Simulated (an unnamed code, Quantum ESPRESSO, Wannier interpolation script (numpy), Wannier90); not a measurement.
# MnPd: anomalous Hall and Nernst conductivities from Wannier functions

Aim: the intrinsic anomalous Hall and Nernst conductivities of MnPd, and how far they are converged.

Program: the unnamed code. Level of theory: PBE, plane waves, spinors with spin–orbit coupling; Wannier interpolation. Results are calculated unless marked as measured.

Report form: the programs' logs are mostly left out.

### Step 1. Starting point

It takes space group Pm-3m (No. 221, cubic). The conventional cell has a = 3.110 Å, b = 3.110 Å, c = 3.110 Å, α = 90.00°, β = 90.00°, γ = 90.00°. Nearest to Mn lie 8 Pd at 2.69 Å. Pd has 8 Mn at 2.69 Å nearest. Farther neighbours are not listed.

The cell is taken from the Materials Project. The cell comes from a database of computed structures and need not be a phase that has been made.

### Step 2. SCF on spinors

Without spin–orbit coupling the anomalous Hall conductivity of a collinear magnet vanishes, so the run uses two-component states. It also sets the energy scale for the windows of the Wannier step. With the coupling on, the direction of the moments lowers the symmetry and decides which components may be finite. A path through the zone is solved too, as a test for the model.

Starting order: parallel moments, majority spin along (0.00, 0.00, 1.00).

input.yaml reads:

```yaml
crystal:
  lattice:
    - [3.11012508, 0.0, 0.0]
    - [0.0, 3.11012508, 0.0]
    - [0.0, 0.0, 3.11012508]
  atoms:
    - { symbol: Mn, position: [0.0, 0.0, 0.0], spin: 3.5, spin_axis: [0.0, 0.0, 1.0] }
    - { symbol: Pd, position: [0.5, 0.5, 0.5] }
kpoints:
  mp_grid: { grid: [7, 7, 7] }
  band_path:
    path:
      - [0.0, 0.0, 0.0]
      - [0.0, 0.5, 0.0]
      - [0.5, 0.5, 0.0]
      - [0.0, 0.0, 0.0]
      - [0.5, 0.5, 0.5]
      - [0.0, 0.5, 0.0]
    npoints: 15
scf:
  occupations: { method: fermi_dirac, width: 0.05 }
  n_extra_bands: 21
  max_iter: 120
hamiltonian:
  xc: pbe
  pseudopotentials: { kind: nc_fr }
magnetization:
  noncollinear: true
  spin_orbit: true
basis:
  ecutwfc: 1040.0
output:
  write_bands: true
  eigenvalues: true
checkpoint:
  write: ck
accuracy: high
```

Launch:

```
> dft run input.yaml --threads 2 --pin off --max-ram 6144MiB --backend cpu --events-out ev --progress --plain --runs-dir out
```

Wall time 78 s (2 threads of Arm Neoverse V1, shared host); peak memory 0.71 GiB.

Read from the output:

```
Fermi energy  : 17.47 eV
magnetization : 4.531 μB
```

Spin moment about the atom, smooth weight 0.5 Å wide by atom:

```csv
atom,x (μB),y (μB),z (μB),size
Mn1,0.00,0.00,3.74,3.74
Pd2,0.00,0.00,0.42,0.42
```

The run ends ferromagnetic, in the typed pattern.

The cutoff lies under the one recommended for these potentials, to save time; total energies need not be converged at it.

### Step 3. The Wannier set

The dense sums are done on a tight-binding model made from this coarse mesh. The frozen window covers the Fermi energy, where the model has to be best; the outer window reaches high to give the trial orbitals states to project on.

Trial orbitals: Mn 4s, Mn 4p, Mn 3d, Pd 5s, Pd 5p and Pd 4d (36 spinor functions). The windows are counted from the Fermi energy of the run before: outer to 40.8 eV above it, frozen to 3.0 eV.

input.yaml, the sections that differ from step 2:

```yaml
kpoints:
  mp_grid: { grid: [7, 7, 7] }
checkpoint:
  read: ck
  post_process_only: true
output:
  wannier:
    kmesh: [5, 5, 5]
    projections:
      - { species: Mn, l: s, shell: 4 }
      - { species: Mn, l: p, shell: 4 }
      - { species: Mn, l: d, shell: 3 }
      - { species: Pd, l: s, shell: 5 }
      - { species: Pd, l: p, shell: 5 }
      - { species: Pd, l: d, shell: 4 }
    seedname: w
    disentanglement:
      window: [9.13, 58.3]
      frozen_window: [9.13, 20.47]
      conv_tol: 1.0e-07
      mix: 1.0
    minimise: true
    conv_tol: 1.0e-05
    max_iter: 1500
    write_tb: true
    ahc: { kmesh: [15, 15, 15], sigma_tolerance_s_per_cm: 10.0 }
# crystal, scf, hamiltonian, magnetization, basis, accuracy: as in step 2
```

Wall time 4.4 min (2 threads); peak memory 1.7 GiB; 8.6 min of CPU time.

Read from the output:

```yaml
gauge_invariant_spread: 25.06 Å²
total_spread: 30.77 Å²
line_searches_of_the_spread: 36
subspace_iterations: 42
mean_miss_of_frozen_states_between_mesh_points: 0.002802 eV
```

w.ahc.toml

```text
mesh = [15, 15, 15]
sigma_tolerance_s_per_cm = 10.0
# the errors of sigma are of its sum over the zone: they say nothing of the Wannier model that is summed
dis_n_iter = 42
dis_converged = true
minimise_n_iter = 36
minimise_converged = true
minimise_end = "settled"
b_vectors_match_mmn = true
fermi_source = "both-meshes"

[[fermi]]
fermi_ev = 17.4866
sigma_source = "wannier-interpolation"
sigma_s_per_cm = [-0.2923, 1.3981, -66.6953]

[fermi.scan]
fermi_ev = 17.4866
bz_sum = "stratified"
sigma_s_per_cm = [-0.2923, 1.3981, -66.6953]
sigma_error_s_per_cm = [4.1552, 8.8380, 5.6348]
stratified_sigma_s_per_cm = [-0.2923, 1.3981, -66.6953]
stratified_standard_error_s_per_cm = [4.1552, 8.8380, 5.6348]
near_crossing_error_s_per_cm = 9.8001
filled_states_min_max = [16, 19]
cells_refined = 667

[fermi.scan.terms_ang2]
omega_bar = [0.0000, 0.0000, -0.0001]
d_a = [0.0006, 0.0015, 0.0040]
d_d = [-0.0003, -0.0033, 0.0785]
```

The run warns that some states missed the solver's threshold; the test on the path below shows whether that reached the model.

### Step 4. Berry-phase sums

The Berry curvature peaks sharply where spin–orbit coupling splits states near the Fermi energy, so the sum is repeated on finer meshes, and a temperature smooths the occupation step.

A script picks the subspace from the projections, lowers the spread by a short descent, and takes spin and orbital operators from the orthonormalised projections. Pairs of states closer than 0.02 eV are damped in the spin and orbital sums (the key broadening serves the optics alone). Meshes are rounded to multiples of the Wannier mesh, and the results are averaged over the point group, which imposes its zeros and equalities. The tops of the windows are set anew from the energies on the Wannier mesh. Vectors are given as (σ_yz, σ_zx, σ_xy). The axis is that of the majority spin, which the programs print as a positive magnetization (up less down electrons); the magnetic moment of electrons points against their spin, so papers that count along it give the other sign.

berry.in reads:

```
seed = w
model = projections
fermi_energy = 17.46899
temperature = 100
threads = 2
electrons = 17
moments = 0.000 0.000 3.740  -0.000 -0.000 0.417
meshes = 20 20 20  40 40 40  60 60 60
reduce_mesh = true
outer_window = 9.13 57.96
frozen_window = 9.13 20.47
subspace_iterations = 15
spread_steps = 150
start = atomic
broadening = 0.1
plane = -0.0 -0.5 -0.5  0 1 0  0 0 1
plane_points = 61
node_window = 0.2
node_mesh = 14
tight_binding_limit = true
bands_file = bands.tsv
path = 0 0 0  0 0.5 0  0.5 0.5 0  0 0 0  0.5 0.5 0.5  0 0.5 0
check_window = 1.5
```

Launch:

```
> python berry.py berry.in
```

Elapsed: 2 min, on 2 threads; peak memory 0.58 GiB.

Counting electrons on the dense mesh moves the Fermi energy by -105 meV from the typed one; the mesh and smearing of the self-consistent run and the miss of the model all enter. All sums of the script use the moved value.

The model follows the run's bands within 1.5 eV of the Fermi energy to 17 meV r.m.s. and 75 meV at worst, inside the 50 and 400 meV that were set as limits.

Wannier model against the run's bands. Electronic bands along the path, in eV, zero at the Fermi level of the self-consistent run; # counts the bands kept:

```csv
point,#14,#15,#16,#17,#18,#19,#20,#21
Γ,-2.00,-1.11,-1.04,-0.97,1.20,1.20,2.26,2.29
0.53 of the way,-1.97,-1.96,-1.78,-1.46,0.64,1.14,1.41,1.41
X,-2.38,-2.20,-2.14,-0.97,-0.51,-0.11,0.11,0.91
0.47 of the way,-1.60,-1.41,-1.31,-0.59,-0.33,-0.29,0.84,1.18
M,-0.81,-0.72,-0.26,-0.10,0.02,0.19,0.37,1.53
0.47 of the way,-2.22,-2.09,-1.94,-0.89,0.72,1.04,1.12,1.43
Γ,-2.00,-1.11,-1.04,-0.97,1.20,1.20,2.26,2.29
0.47 of the way,-2.03,-1.63,-1.61,-1.36,1.04,1.05,1.58,1.68
R,-1.37,-1.37,-0.92,-0.87,-0.82,2.53,2.53,6.70
0.47 of the way,-1.78,-1.66,-0.88,-0.52,0.63,1.47,1.56,1.62
X,-2.38,-2.20,-2.14,-0.97,-0.51,-0.11,0.11,0.91
```

The same for DFT:

```csv
point,#14,#15,#16,#17,#18,#19,#20,#21
Γ,-2.00,-1.11,-1.04,-0.97,1.20,1.20,2.26,2.29
X,-2.38,-2.20,-2.14,-1.00,-0.53,-0.13,0.11,0.91
M,-0.82,-0.72,-0.31,-0.16,0.00,0.12,0.29,1.53
Γ,-2.00,-1.11,-1.04,-0.97,1.20,1.20,2.26,2.29
R,-1.36,-1.35,-0.93,-0.89,-0.83,2.56,2.56,6.62
X,-2.38,-2.20,-2.14,-1.00,-0.53,-0.13,0.11,0.91
```

On the meshes from coarse to fine the Hall conductivity along the spin axis at 100 K reads -41, -314 and 50 S/cm. The last step changes it by about 725 %, so the sum is not converged.

On the meshes from coarse to fine the spin Hall component z:xy at 100 K reads 170, 105 and 58 (hbar/e) S/cm. The last step changes it by about 83 %, so the sum is not converged.

T = 100 K, mesh [60, 60, 60]. Table of anomalous Hall conductivity, xy by shift of the Fermi energy, zero at the neutral filling:

```csv
shift of the Fermi energy (eV),"anomalous Hall conductivity, xy (S/cm)"
-1.50,-348
-1.40,-829
-1.30,-679
-1.20,-494
-1.10,-520
-1.00,-413
-0.90,-399
-0.80,-192
-0.65,-383
-0.55,-598
-0.45,-526
-0.35,-866
-0.25,-209
-0.15,44.1
-0.05,-45.9
0.00,50.2
0.05,-16.4
0.15,-74.1
0.25,-121
0.35,-121
0.45,-304
0.55,-214
0.65,-184
0.80,-64.2
0.90,-1248
1.00,-834
1.10,-802
1.20,74.3
1.30,-349
1.40,-457
1.50,-412
```

T = 100 K, mesh [60, 60, 60]. Spin Hall conductivity, z:xy against shift of the Fermi energy, zero at the neutral filling:

```csv
shift of the Fermi energy (eV),"spin Hall conductivity, z:xy ((hbar/e) S/cm)"
-1.50,432
-1.40,519
-1.35,578
-1.25,642
-1.20,608
-1.10,653
-1.00,525
-0.95,486
-0.85,452
-0.75,238
-0.70,150
-0.60,-14
-0.55,-50
-0.45,-46.5
-0.35,-95
-0.30,-76.4
-0.20,83.5
-0.10,53.6
-0.05,68
0.00,57.6
0.05,68.7
0.10,162
0.20,83.5
0.30,115
0.35,97.7
0.45,81.7
0.55,46.7
0.60,65.5
0.70,74
0.75,36.9
0.85,28.7
0.95,-97.5
1.00,-221
1.10,-200
1.20,22
1.25,110
1.35,-137
1.40,-144
1.50,-104
```

Sign(Ω) log10(1 + |Ω|/Å²), Ω along z of the filled states over k along [0.0, 1.0, 0.0] and k along [0.0, 0.0, 1.0].

Ten even steps from '_' (-1.60) to '@' (0.43), each cell a mean:
```
__::##@@%%########**####################**########%%@@##::__
==%%%%%%%%%%##############********##############%%%%%%%%%%==
@@@@%%%%%%%%####################################%%%%%%%%@@@@
@@@@%%%%%%%%####################################%%%%%%%%@@@@
@@@@%%%%%%%%####################################%%%%%%%%@@@@
%%@@%%%%%%########################################%%%%%%@@%%
##@@%%%%%%########################################%%%%%%@@##
##%%%%%%%%########################################%%%%%%%%##
####%%%%############################################%%%%####
**########################################################**
############################################################
############################################################
**########################################################**
####%%%%############################################%%%%####
##%%%%%%%%########################################%%%%%%%%##
##@@%%%%%%########################################%%%%%%@@##
%%@@%%%%%%########################################%%%%%%@@%%
@@@@%%%%%%%%####################################%%%%%%%%@@@@
@@@@%%%%%%%%####################################%%%%%%%%@@@@
@@@@%%%%%%%%####################################%%%%%%%%@@@@
==%%%%%%%%%%##############********##############%%%%%%%%%%==
__::##@@%%########**####################**########%%@@##::__
```
Columns: k along [0.0, 1.0, 0.0] from -0.5 to 0.5; rows upwards: k along [0.0, 0.0, 1.0] from -0.5 to 0.5.

Touching points found near the Fermi energy:

```csv
k1,k2,k3,lower band of the model,E - EF (eV),Chern number (0: line or unresolved)
0.4371,-0.062,0,18,0.169,0
-0.062,0.4371,0,18,0.169,0
-0.0941,0.4576,-0.3661,17,0.097,0
0.4576,-0.0941,-0.3661,17,0.097,0
0,-0.491,0.4267,16,-0.183,-1
-0.491,0,0.4267,16,-0.183,-1
-0.5,0.0517,0.1856,18,-0.176,0
0.0517,-0.5,0.1856,18,-0.176,0
-0.2096,0.0255,0.5,18,-0.195,0
0.0255,-0.2096,0.5,18,-0.195,0
0.1464,0.0961,0.5,18,-0.142,0
0.0961,0.1464,0.5,18,-0.142,0
0.0909,0.4478,0,18,0.085,0
0.4478,0.0909,0,18,0.085,0
-0.4087,-0.4905,0,18,0.045,0
-0.4905,-0.4087,0,18,0.045,0
0.0517,0.5,-0.1856,18,-0.176,0
0.5,0.0517,-0.1856,18,-0.176,0
-0.0517,0.5,0.1856,18,-0.176,0
0.5,-0.0517,0.1856,18,-0.176,0
0.0558,0.4351,0,18,0.186,0
0.4351,0.0558,0,18,0.186,0
0.0941,0.4576,0.3661,17,0.097,0
0.4576,0.0941,0.3661,17,0.097,0
-0.0634,0.1776,-0.5,18,-0.164,0
0.1776,-0.0634,-0.5,18,-0.164,0
-0.4998,0.5,0.0245,17,0.128,0
-0.1368,0.106,-0.5,18,-0.138,0
0.106,-0.1368,-0.5,18,-0.138,0
0.2103,0.0245,-0.5,18,-0.196,0
0.0245,0.2103,-0.5,18,-0.196,0
0.4576,-0.0941,0.3661,17,0.097,0
-0.0941,0.4576,0.3661,17,0.097,0
-0.5,0.5,-0.135,17,0.101,-1
0.5,-0.0517,-0.1856,18,-0.176,0
-0.0517,0.5,-0.1856,18,-0.176,0
0.5,0.5,0.135,17,0.101,1
```

### Step 5. The same on the program's own minimised functions

The Hall conductivity doesn't hang on the choice of functions if both span the same states, so a second set is a check.

berry.in reads:

```
seed = w
model = tb_file
fermi_energy = 17.46899
temperature = 100
threads = 2
electrons = 17
moments = 0.000 0.000 3.740  -0.000 -0.000 0.417
meshes = 20 20 20  40 40 40
all_quantities = false
reduce_mesh = true
bands_file = bands.tsv
path = 0 0 0  0 0.5 0  0.5 0.5 0  0 0 0  0.5 0.5 0.5  0 0.5 0
check_window = 1.5
```

Launch:

```
> python berry.py berry.in
```

Elapsed: 14 s, on 2 threads; peak memory 0.42 GiB; 25 s of CPU time.

Numbers from this step:

```
miss along the path near the Fermi energy, r.m.s. : 0.01716 eV
total spread                                      : 30.77 Å²
```

On the same mesh the Hall value goes from -314 to -643 S/cm, a change of 105 %, on a mesh that isn't converged, so noise and choice aren't told apart. The Nernst value goes from 2.8 to -4.9 A/(m K).

### Step 6. A variant

One choice of the model is changed to see whether the results hang on it: neither subspace iterations nor spread descent (projections alone).

berry.in: that of step 5 with these lines changed.

```diff
@@ -1,3 +1,3 @@
 seed = w
-model = tb_file
+model = projections
 fermi_energy = 17.46899
@@ -8,4 +8,9 @@
 meshes = 20 20 20  40 40 40
-all_quantities = false
 reduce_mesh = true
+outer_window = 9.13 57.96
+frozen_window = 9.13 20.47
+start = atomic
+broadening = 0.1
+spread_steps = 0
+subspace_iterations = 0
 bands_file = bands.tsv
```

Launch:

```
> python berry.py berry.in
```

The job ended after 32 s (2 threads; peak memory 0.57 GiB; 60 s of CPU time).

Read from the output:

```yaml
gauge_invariant_spread: 28.70 Å²
miss_along_the_path_near_the_fermi_energy_r_m_s: 0.08299 eV
miss_along_the_path_near_the_fermi_energy_largest: 0.5493 eV
total_spread: 53.40 Å²
```

The miss along the path goes from 17 to 83 meV r.m.s. That is beyond the limits, so its sums don't count.

### Step 7. A changed input

One choice of the model is changed to see whether the results hang on it: a long subspace iteration.

berry.in: that of step 6 with these lines changed.

```diff
@@ -11,6 +11,6 @@
 frozen_window = 9.13 20.47
+spread_steps = 150
 start = atomic
 broadening = 0.1
-spread_steps = 0
-subspace_iterations = 0
+subspace_iterations = 120
 bands_file = bands.tsv
```

Launch:

```
> python berry.py berry.in
```

The job ended after 52 s (2 threads; peak memory 0.58 GiB; 80 s of CPU time).

This step gave:

```
gauge-invariant spread                             : 25.12 Å²
miss along the path near the Fermi energy, r.m.s.  : 0.01673 eV
miss along the path near the Fermi energy, largest : 0.07432 eV
total spread                                       : 40.80 Å²
```

On the same mesh the Hall value goes from -314 to -358 S/cm, a change of 14 %, on a mesh that isn't converged, so noise and choice aren't told apart. The Nernst value goes from 2.8 to 2.3 A/(m K).

### Step 8. What came out

```yaml
state: ferromagnetic
anomalous_hall_conductivity_at_100_k_yz_zx_xy: 0, 0, 50 S/cm
anomalous_nernst_conductivity_at_100_k: 0, 0, 0.05 A/(m K), in doubt
spin_hall_conductivity_z_xy_spin_current_field_at_100_k: 58 (hbar/e) S/cm
wannier_functions: 36, miss along the path 17 meV r.m.s. near the Fermi energy
```

At 100 K the intrinsic Hall conductivity along the spin axis is 50 S/cm (in doubt, see below). The spin Hall conductivity z:xy is 58 (hbar/e) S/cm (in doubt, see below). Two sets of Wannier functions give Hall values 51 % apart on the same mesh. In doubt: the Hall value (not converged in the mesh), the Nernst value (not converged in the mesh) and the spin Hall value (not converged in the mesh; on the coarsest mesh the averaging over the point group removed a part that isn't small against it). A shift of the Fermi energy by ±0.1 eV moves the largest component between -45.9 and 289 S/cm, so doping, disorder or another functional can change it much. The curvature on the map reaches about 167 Å². The search found 4 touching points with a Chern number within 0.2 eV of the Fermi energy; their charges sum to -2, so the list is not whole. The program's own scan, at 0 K and at its own Fermi energy (+123 meV from the script's), gives (0, 1, -67) S/cm (its stated error, up to 8.8, counts the sum alone), 148 S/cm from the script's 0 K value on the finest mesh. The script's fixed mesh converges poorly at 0 K, and the two use different Wannier functions. In the results only the spin Hall component with the spin along the moments is given; where spin–orbit splittings are small, it also hangs on the damping of close pairs (0.02 eV here). Only the intrinsic part is computed; wherever there are carriers, scattering adds side-jump and skew parts of either sign. The typed magnetic state was kept; it was not shown to be the lowest, and a real sample may order otherwise. The cell comes from a database of computed structures and need not be a phase that has been made.

[Logs and program files are shortened in this print: banners, set-up blocks, solver, clock and traceback lines can be left out without a mark of their own.]

[Logs are printed without paths, hosts, clocks, repeated set-up lines and the standing remarks that a program may print on its own settings, such as how far it seeks lower states.]

[Hosts, paths, dates, database ids (printed as entryN), source tags and the programs' standing remarks are cut or masked in the printed files.]

[Where a cell is said to come from a database of computed structures, the database is the Materials Project.]

[Lattice constants of own cells that a recipe calls measured were typed without a cited source.]

[This study's Quantum ESPRESSO runs used version 7.5.]
